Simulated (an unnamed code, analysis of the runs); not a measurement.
# A homologous series of junctions, from (CH2)2 chain with thiolate ends, between Au (111) faces with adatoms, part 2 of 5

Aim: the decay constant of the conductance with molecular length.

The experiment to be reproduced. Decay constants of alkanedithiols on gold were reported as 0.8 ± 0.08, 0.83 ± 0.04 and 0.94 ± 0.06 per Å by different methods (as cited by Venkataraman et al., Nano Lett. (2006), arXiv:cond-mat/0603281).

unnamed code; DFT PBE, plane waves, PAW; relaxation of a junction, electrodes held but for their tips (the session's first sound run).

So far. Step 2 (Relaxing the junction, 82 atoms, molecule alkane C2 …): The largest force component on a free atom ends at 0.014 eV/Å, under the limit of 0.05. The apex atoms end 7.53 Å apart, and their nearest bridge atoms lie at 2.28 Å (Au–S) and 2.28 Å (Au–S).

### 3. Transmission, 82 atoms, molecule alkane C2, thiolate ends, units 2

This step: DFT PBE, plane waves, PAW; transmission of a junction between electrodes (unnamed code).

The cell is now read as a scatterer between two semi-infinite leads, named by two sites one period apart. The scattering states in its self-consistent potential are matched to the leads' states at each energy. A mesh across the current samples the surface zone of the faces.

input.yaml

```yaml
crystal:
  lattice:
    - [8.8246926292, 0.0, 0.0]
    - [4.4123463146, 7.6424079975, 0.0]
    - [0.0, 0.0, 28.7424927631]
  atoms:
    - { symbol: Au, position: [0.722222222, 0.722222222, -1.5e-09] }
    - { symbol: Au, position: [0.722222222, 0.055555556, -1.5e-09] }
    - { symbol: Au, position: [0.722222222, 0.388888889, -1.5e-09] }
    - { symbol: Au, position: [0.055555556, 0.722222222, -1.5e-09] }
    - { symbol: Au, position: [0.0555555555, 0.055555556, -1.5e-09] }
    - { symbol: Au, position: [0.0555555555, 0.388888889, -1.5e-09] }
    - { symbol: Au, position: [0.388888889, 0.722222222, -1.5e-09] }
    - { symbol: Au, position: [0.3888888885, 0.055555556, -1.5e-09] }
    - { symbol: Au, position: [0.388888889, 0.388888889, -1.5e-09] }
    - { symbol: Au, position: [0.8333333335, 0.833333333, 0.083561892] }
    - { symbol: Au, position: [0.833333333, 0.166666667, 0.083561892] }
    - { symbol: Au, position: [0.833333333, 0.5, 0.083561892] }
    - { symbol: Au, position: [0.166666667, 0.833333333, 0.083561892] }
    - { symbol: Au, position: [0.1666666665, 0.166666667, 0.083561892] }
    - { symbol: Au, position: [0.166666667, 0.5, 0.083561892] }
    - { symbol: Au, position: [0.5, 0.833333333, 0.083561892] }
    - { symbol: Au, position: [0.5, 0.166666667, 0.083561892] }
    - { symbol: Au, position: [0.5, 0.5, 0.083561892] }
    - { symbol: Au, position: [0.9444444445, 0.944444444, 0.1671237855] }
    - { symbol: Au, position: [0.944444444, 0.277777778, 0.1671237855] }
    - { symbol: Au, position: [0.9444444445, 0.611111111, 0.1671237855] }
    - { symbol: Au, position: [0.277777778, 0.944444444, 0.1671237855] }
    - { symbol: Au, position: [0.277777778, 0.277777778, 0.1671237855] }
    - { symbol: Au, position: [0.277777778, 0.611111111, 0.1671237855] }
    - { symbol: Au, position: [0.6111111115, 0.944444444, 0.1671237855] }
    - { symbol: Au, position: [0.611111111, 0.277777778, 0.1671237855] }
    - { symbol: Au, position: [0.611111111, 0.611111111, 0.1671237855] }
    - { symbol: Au, position: [0.0555555555, 0.055555556, 0.250685679] }
    - { symbol: Au, position: [0.0555555555, 0.388888889, 0.250685679] }
    - { symbol: Au, position: [0.055555556, 0.722222222, 0.250685679] }
    - { symbol: Au, position: [0.3888888885, 0.055555556, 0.250685679] }
    - { symbol: Au, position: [0.388888889, 0.388888889, 0.250685679] }
    - { symbol: Au, position: [0.388888889, 0.722222222, 0.250685679] }
    - { symbol: Au, position: [0.722222222, 0.055555556, 0.250685679] }
    - { symbol: Au, position: [0.722222222, 0.388888889, 0.250685679] }
    - { symbol: Au, position: [0.722222222, 0.722222222, 0.250685679] }
    - { symbol: Au, position: [0.5054405694, 0.5030040842, 0.3272136966] }
    - { symbol: S, position: [0.5123476326, 0.4438262681, 0.4046177277] }
    - { symbol: C, position: [0.6412766002, 0.5292019325, 0.4328594186] }
    - { symbol: C, position: [0.6704785328, 0.4707980675, 0.4835786843] }
    - { symbol: S, position: [0.4561739007, 0.5561737319, 0.5118203752] }
    - { symbol: H, position: [0.5698817857, 0.6725210168, 0.4303854339] }
    - { symbol: H, position: [0.7674597326, 0.4781340314, 0.4149339186] }
    - { symbol: H, position: [0.745593764, 0.5218659686, 0.5015041843] }
    - { symbol: H, position: [0.7424028025, 0.3274789832, 0.486052669] }
    - { symbol: Au, position: [0.5084446536, 0.4969959158, 0.5892244063] }
    - { symbol: Au, position: [0.277777778, 0.277777778, 0.665752424] }
    - { symbol: Au, position: [0.277777778, 0.611111111, 0.665752424] }
    - { symbol: Au, position: [0.277777778, 0.944444444, 0.665752424] }
    - { symbol: Au, position: [0.611111111, 0.277777778, 0.665752424] }
    - { symbol: Au, position: [0.611111111, 0.611111111, 0.665752424] }
    - { symbol: Au, position: [0.6111111115, 0.944444444, 0.665752424] }
    - { symbol: Au, position: [0.944444444, 0.277777778, 0.665752424] }
    - { symbol: Au, position: [0.9444444445, 0.611111111, 0.665752424] }
    - { symbol: Au, position: [0.9444444445, 0.944444444, 0.665752424] }
    - { symbol: Au, position: [0.388888889, 0.388888889, 0.7493143175] }
    - { symbol: Au, position: [0.388888889, 0.722222222, 0.7493143175] }
    - { symbol: Au, position: [0.3888888885, 0.055555556, 0.7493143175] }
    - { symbol: Au, position: [0.722222222, 0.388888889, 0.7493143175] }
    - { symbol: Au, position: [0.722222222, 0.722222222, 0.7493143175] }
    - { symbol: Au, position: [0.722222222, 0.055555556, 0.7493143175] }
    - { symbol: Au, position: [0.0555555555, 0.388888889, 0.7493143175] }
    - { symbol: Au, position: [0.055555556, 0.722222222, 0.7493143175] }
    - { symbol: Au, position: [0.0555555555, 0.055555556, 0.7493143175] }
    - { symbol: Au, position: [0.5, 0.5, 0.832876211] }
    - { symbol: Au, position: [0.5, 0.833333333, 0.832876211] }
    - { symbol: Au, position: [0.5, 0.166666667, 0.832876211] }
    - { symbol: Au, position: [0.833333333, 0.5, 0.832876211] }
    - { symbol: Au, position: [0.8333333335, 0.833333333, 0.832876211] }
    - { symbol: Au, position: [0.833333333, 0.166666667, 0.832876211] }
    - { symbol: Au, position: [0.166666667, 0.5, 0.832876211] }
    - { symbol: Au, position: [0.166666667, 0.833333333, 0.832876211] }
    - { symbol: Au, position: [0.1666666665, 0.166666667, 0.832876211] }
    - { symbol: Au, position: [0.611111111, 0.611111111, 0.9164381045] }
    - { symbol: Au, position: [0.6111111115, 0.944444444, 0.9164381045] }
    - { symbol: Au, position: [0.611111111, 0.277777778, 0.9164381045] }
    - { symbol: Au, position: [0.9444444445, 0.611111111, 0.9164381045] }
    - { symbol: Au, position: [0.9444444445, 0.944444444, 0.9164381045] }
    - { symbol: Au, position: [0.944444444, 0.277777778, 0.9164381045] }
    - { symbol: Au, position: [0.277777778, 0.611111111, 0.9164381045] }
    - { symbol: Au, position: [0.277777778, 0.944444444, 0.9164381045] }
    - { symbol: Au, position: [0.277777778, 0.277777778, 0.9164381045] }
kpoints:
  mp_grid: { grid: [4, 4, 1] }
scf:
  occupations: { method: fermi_dirac, width: 0.1 }
hamiltonian:
  xc: pbe
output:
  transmission: { leads: [[73, 0]], e_range: [-0.7, 0.7], de: 0.035, kmesh: [4, 4] }
  dos: { projected: true, e_range: [-5, 4] }
  write_potential: true
  write_density: true
  volumetric_format: npy
```

Run with:

```console
$ dft run input.yaml --threads 16 --pin off --max-ram 61440MiB --backend cuda --events-out ev --progress --plain --runs-dir out --max-vram 78GiB
```

Numbers of over 12 decimals in the logs are rounded to 6 here.

Output:

```text
[...]
Crystal: 82 atoms, lattice volume = 1938.448 Å³
Basis set: ecut = 420 eV, 37915 PW (Γ)
Bands: 858, of which v1, the nominal top of the filled ones, is band 715 counted from 1 (714 counted from 0)
Symmetry: 2 space group operations
[...]
k-points: 7 of 16 (time reversal used)
[...]
SCF iter   1: F=—  HF=-975414.820398 eV  |F-HF|=—  |Δ(HF+E_count)|=         —  Δρ=5.27e-3  dr2=2.36e1  ethr=1.77e-3  ⟨swp⟩=6.0  Hψ=22689  notcnv=0  defer=366
[...]
SCF iter   6: F=—  HF=-975414.211447 eV  |F-HF|=—  |Δ(HF+E_count)|=   1.85e-2  Δρ=1.90e-4  dr2=4.77e-3  ethr=1.70e-6  ⟨swp⟩=2.0  Hψ=6099  notcnv=0  defer=670
[...]
SCF iter   9: F=—  HF=-975414.189140 eV  |F-HF|=—  |Δ(HF+E_count)|=   1.95e-6  Δρ=7.36e-6  dr2=7.11e-6  ethr=2.33e-9  ⟨swp⟩=2.0  Hψ=8181  notcnv=0  defer=673
[...]
SCF iter  11: F=-975414.189140 eV  HF=-975414.189140 eV  |F-HF|=5.47e-9  |Δ(HF+E_count)|=   4.09e-8  Δρ=4.40e-7  dr2=8.27e-9  ethr=6.99e-12  ⟨swp⟩=13.0  Hψ=27515  notcnv=0
SCF 1 converged in 11 iterations: F = -975414.189140 eV  dr2 = 8.27e-9
[...]
transmission: 47 of 450 steps passed
transmission: 103 of 450 steps passed
[...]
transmission: 405 of 450 steps passed
[...]
SCF converged after 11 iterations
[...]
--- Transmission ---
  basis      : 595 plane waves across, 45 finite elements along
  points     : 10, standing for a mesh of 4 x 4
  on the GPU : 10 of these points
  filling    : by the input's occupations and mesh, since the crystals that have channels conduct as metals do. If one of these is a semiconductor, that mesh has misplaced its level
  energies   : 41 from -0.700000 to 0.700000 eV about the Fermi level, 0.035000 eV apart; the leads are filled to 0.000000 eV, and channels, transmission and decay are at 0.000000 eV
  crystal 0  : Au9, at the sites [73, 0], period 2.4018 Å, over 19.21 Å; its Hamiltonian steps by up to 23.0 meV
    offset         : up to 0.0000 Å between an atom of the period and one for which it stands
    filled         : 4.4 meV over the level at which it is neutral
    channels       : 7.687500e0 a spin
    conductance    : 8.8236e14 S/m² at 300 K; may be off by some 0.0 % by where its bands' edges are placed, 11.5 % from the k-mesh, 0.0 % from the distance to neutral
  junction   : crystal 0 to crystal 0, -0.50 to 25.84 Å
    transmission   : 2.239187e-1 a spin
    conductance    : 2.7033e13 S/m² at 300 K (2.9228e13 on every other point, 2.7057e13 on every other energy)
    error estimate : 0.1 % from the energy spacing and 1.3 % from band edges of the leads and from resonances (wavevectors taken as independent; lower de), 24.8 % from the k-mesh, 34.1 % from the steps of its leads' Hamiltonians or their offsets (lay more layers), 2.5 % from the distance to neutral
    resistance     : 3.5859e-2 Ω µm² beyond half of each lead's own
```

It took 3.3 min on 1 × NVIDIA GB200 with 16 threads of Arm Neoverse V2, shared host; peak memory 17 GiB; 25 min of CPU time.

Reading the cycles: dr2 is the Hartree energy of the density residual (eV), the measure of convergence; HF is the Harris–Foulkes estimate of the energy, which meets the free energy F at convergence.

Numbers from this step:

| Item | Value |
| --- | --- |
| energy at zero smearing | -975413.6819 eV |
| transmission at the energy nearest the Fermi level, one spin | 0.2239 |
| step of the lead's Hamiltonian | 23 meV |
| conductance of the junction | 0.2353 G₀ |
| conductance of the bulk lead, a 3×3 cell, mean over the mesh | 7.680 G₀ |
| channels of the bulk lead, one spin, mean over the mesh | 7.688 |

The transmission, one spin by energy, zero at the Fermi level:

```csv
energy (eV),"transmission, one spin"
-0.700,0.307
-0.665,0.395
-0.595,0.697
-0.560,0.896
-0.525,1.02
-0.490,1.02
-0.455,0.962
-0.420,0.950
-0.350,1.01
-0.315,1.02
-0.280,0.956
-0.210,0.697
-0.175,0.601
-0.105,0.391
-0.070,0.346
-0.035,0.279
0.000,0.224
0.035,0.186
0.070,0.156
0.105,0.139
0.175,0.107
0.210,0.0901
0.280,0.0980
0.315,0.131
0.350,0.270
0.385,0.410
0.420,0.195
0.455,0.0564
0.490,0.0408
0.560,0.0344
0.595,0.0330
0.665,0.0309
0.700,0.0301
```

The open channels of the lead, one spin by energy, zero at the Fermi level:

| energy (eV) | open channels of the lead, one spin |
| --- | --- |
| -0.700 | 5.81 |
| -0.665 | 5.81 |
| -0.630 | 5.81 |
| -0.595 | 5.81 |
| -0.560 | 5.81 |
| -0.525 | 5.81 |
| -0.490 | 5.81 |
| -0.420 | 6.56 |
| -0.385 | 6.56 |
| -0.350 | 6.56 |
| -0.315 | 7.31 |
| -0.280 | 7.69 |
| -0.245 | 7.69 |
| -0.210 | 7.69 |
| -0.175 | 7.69 |
| -0.140 | 7.69 |
| -0.105 | 7.69 |
| -0.070 | 7.69 |
| -0.035 | 7.69 |
| 0.000 | 7.69 |
| 0.035 | 7.69 |
| 0.070 | 7.56 |
| 0.105 | 7.69 |
| 0.140 | 7.69 |
| 0.175 | 7.69 |
| 0.210 | 7.31 |
| 0.245 | 7.31 |
| 0.280 | 7.31 |
| 0.315 | 7.31 |
| 0.350 | 7.31 |
| 0.385 | 7.31 |
| 0.420 | 7.31 |
| 0.490 | 7.31 |
| 0.525 | 7.31 |
| 0.560 | 7.31 |
| 0.595 | 7.31 |
| 0.630 | 7.31 |
| 0.665 | 7.31 |
| 0.700 | 7.31 |

The planar mean of the electrostatic potential energy, less the Fermi level oscillates, so the rows of the table below give means over windows of 1 Å about each position, cut where the curve ends. Its maxima inside the range that stand out by 2 % of the span (Å: eV): 1.1: 0.868, 3.6: 0.930, 6.0: 0.960, 10.6: 4.84, 13.1: 4.64, 15.8: 4.83, 20.4: 0.848, 22.9: 0.675, 25.0: 0.552, 27.4: 0.744. Its minima: 2.4: -16.2, 4.9: -16.1, 7.3: -15.7, 12.2: 2.75, 14.2: 2.73, 19.1: -16.0, 21.6: -16.2, 24.0: -16.1, 26.4: -16.0.

Planar mean of the electrostatic potential energy, less the Fermi level against z; means over each step:

```
z (Å)  planar mean of the electrostatic potential energy, less the Fermi level (eV)
    0                                                                         -13.8
    1                                                                         -2.65
    2                                                                         -10.8
    3                                                                         -7.87
    4                                                                         -4.79
    5                                                                         -13.1
    6                                                                         -1.65
    7                                                                         -12.9
    8                                                                         -4.05
    9                                                                          2.97
   10                                                                          3.82
   11                                                                          4.27
   12                                                                          3.03
   13                                                                          4.18
   14                                                                          3.18
   15                                                                          3.74
   16                                                                          4.36
   17                                                                          3.00
   18                                                                         0.403
   19                                                                         -13.2
   20                                                                         -3.81
   21                                                                         -8.95
   22                                                                         -10.0
   23                                                                         -3.13
   24                                                                         -13.8
   25                                                                         -2.08
   26                                                                         -11.6
   27                                                                         -6.95
   28                                                                         -5.72
```

By hand: the program gives 2.7033 × 10^13 S/m² over the cell's cross-section of 67.44 Å² = 6.744 × 10^-19 m², so one cell conducts 1.823 × 10^-5 S. Divided by G0 = 2e²/h = 7.748 × 10^-5 S this is 0.235 G0, a resistance of 54.8 kΩ.

The conductance is 0.235 G₀. The value hangs on where a semilocal functional puts the molecule's levels, which is known only roughly. This chain holds gauche bonds, so it is not the stretched conformer. The lead's Hamiltonian steps by 23.0 meV, which the program lets pass, though it counts in the error estimate. The largest term of the program's error estimate is 34 %, from the steps of its leads' Hamiltonians or their offsets.

### 4. Landauer integrals, 82 atoms

This step: Landauer integrals over the computed T(E), interpolated linearly between its energies (analysis of the runs above).

Conductance and thermopower are moments of T(E) over the thermal window; sliding the window along E stands for a gate that leaves T(E) rigid.

This step gave:

```yaml
conductance_at_300_k_interpolated_from_t_e: 0.2362 G₀
thermopower_at_300_k: 40.36 μV/K
lorenz_number_over_l0: 1.046
```

T(E) held rigid; rough near sharp steps of T(E). Conductance at 300 K against shift of the leads' level:

```
shift of the leads' level (eV)  conductance at 300 K (G₀)
                        -0.350                      0.985
                        -0.300                      0.950
                        -0.250                      0.833
                        -0.200                      0.675
                        -0.150                      0.521
                        -0.100                      0.400
                        -0.050                      0.311
                         0.000                      0.236
                         0.050                      0.181
                         0.100                      0.145
                         0.150                      0.120
                         0.200                      0.104
                         0.250                      0.107
                         0.300                      0.151
                         0.350                      0.235
```

T(E) held rigid; rough near sharp steps of T(E). Table of thermopower at 300 K by shift of the leads' level:

```csv
shift of the leads' level (eV),thermopower at 300 K (μV/K)
-0.350,1.42
-0.300,11.8
-0.250,24.4
-0.200,33.7
-0.150,39.0
-0.100,37.8
-0.050,38.9
0.000,40.4
0.050,36.7
0.100,30.6
0.150,25.0
0.200,9.47
0.250,-29.7
0.300,-61.1
0.350,-32.1
```

The two levels move by half the bias each and T(E) is held rigid. Current from the zero-bias T(E) against bias:

```csv
bias (V),current from the zero-bias T(E) (μA)
0.000,0
0.100,1.86
0.200,3.86
0.300,6.14
0.400,8.88
0.500,12.2
0.600,16.2
0.700,20.7
0.800,25.4
```

By hand, Mott's formula: S = −(π²k²T/3e) d ln T/dE, and π²k²T/3e = 7.33 μV/K × eV at 300 K. The computed T is 0.346 at -0.070 eV and 0.156 at +0.070 eV, so d ln T/dE ≈ -5.70 per eV and S ≈ 41.8 μV/K, against 40.4 from the integrals.

The thermopower is 40.4 μV/K. The Lorenz ratio is 1.05, where the Wiedemann-Franz law gives 1. These values rest on a semilocal level alignment and on the mesh across the current. Moving the level by up to 0.1 eV either way gives 31 to 40 μV/K.

(Part 2 of 5 ends here.)

[Logs are printed without paths, hosts, clocks, repeated set-up lines and the standing remarks that a program may print on its own settings, such as how far it seeks lower states.]

[Hosts, paths, dates, database ids (printed as entryN), source tags and the programs' standing remarks are cut or masked in the printed files.]
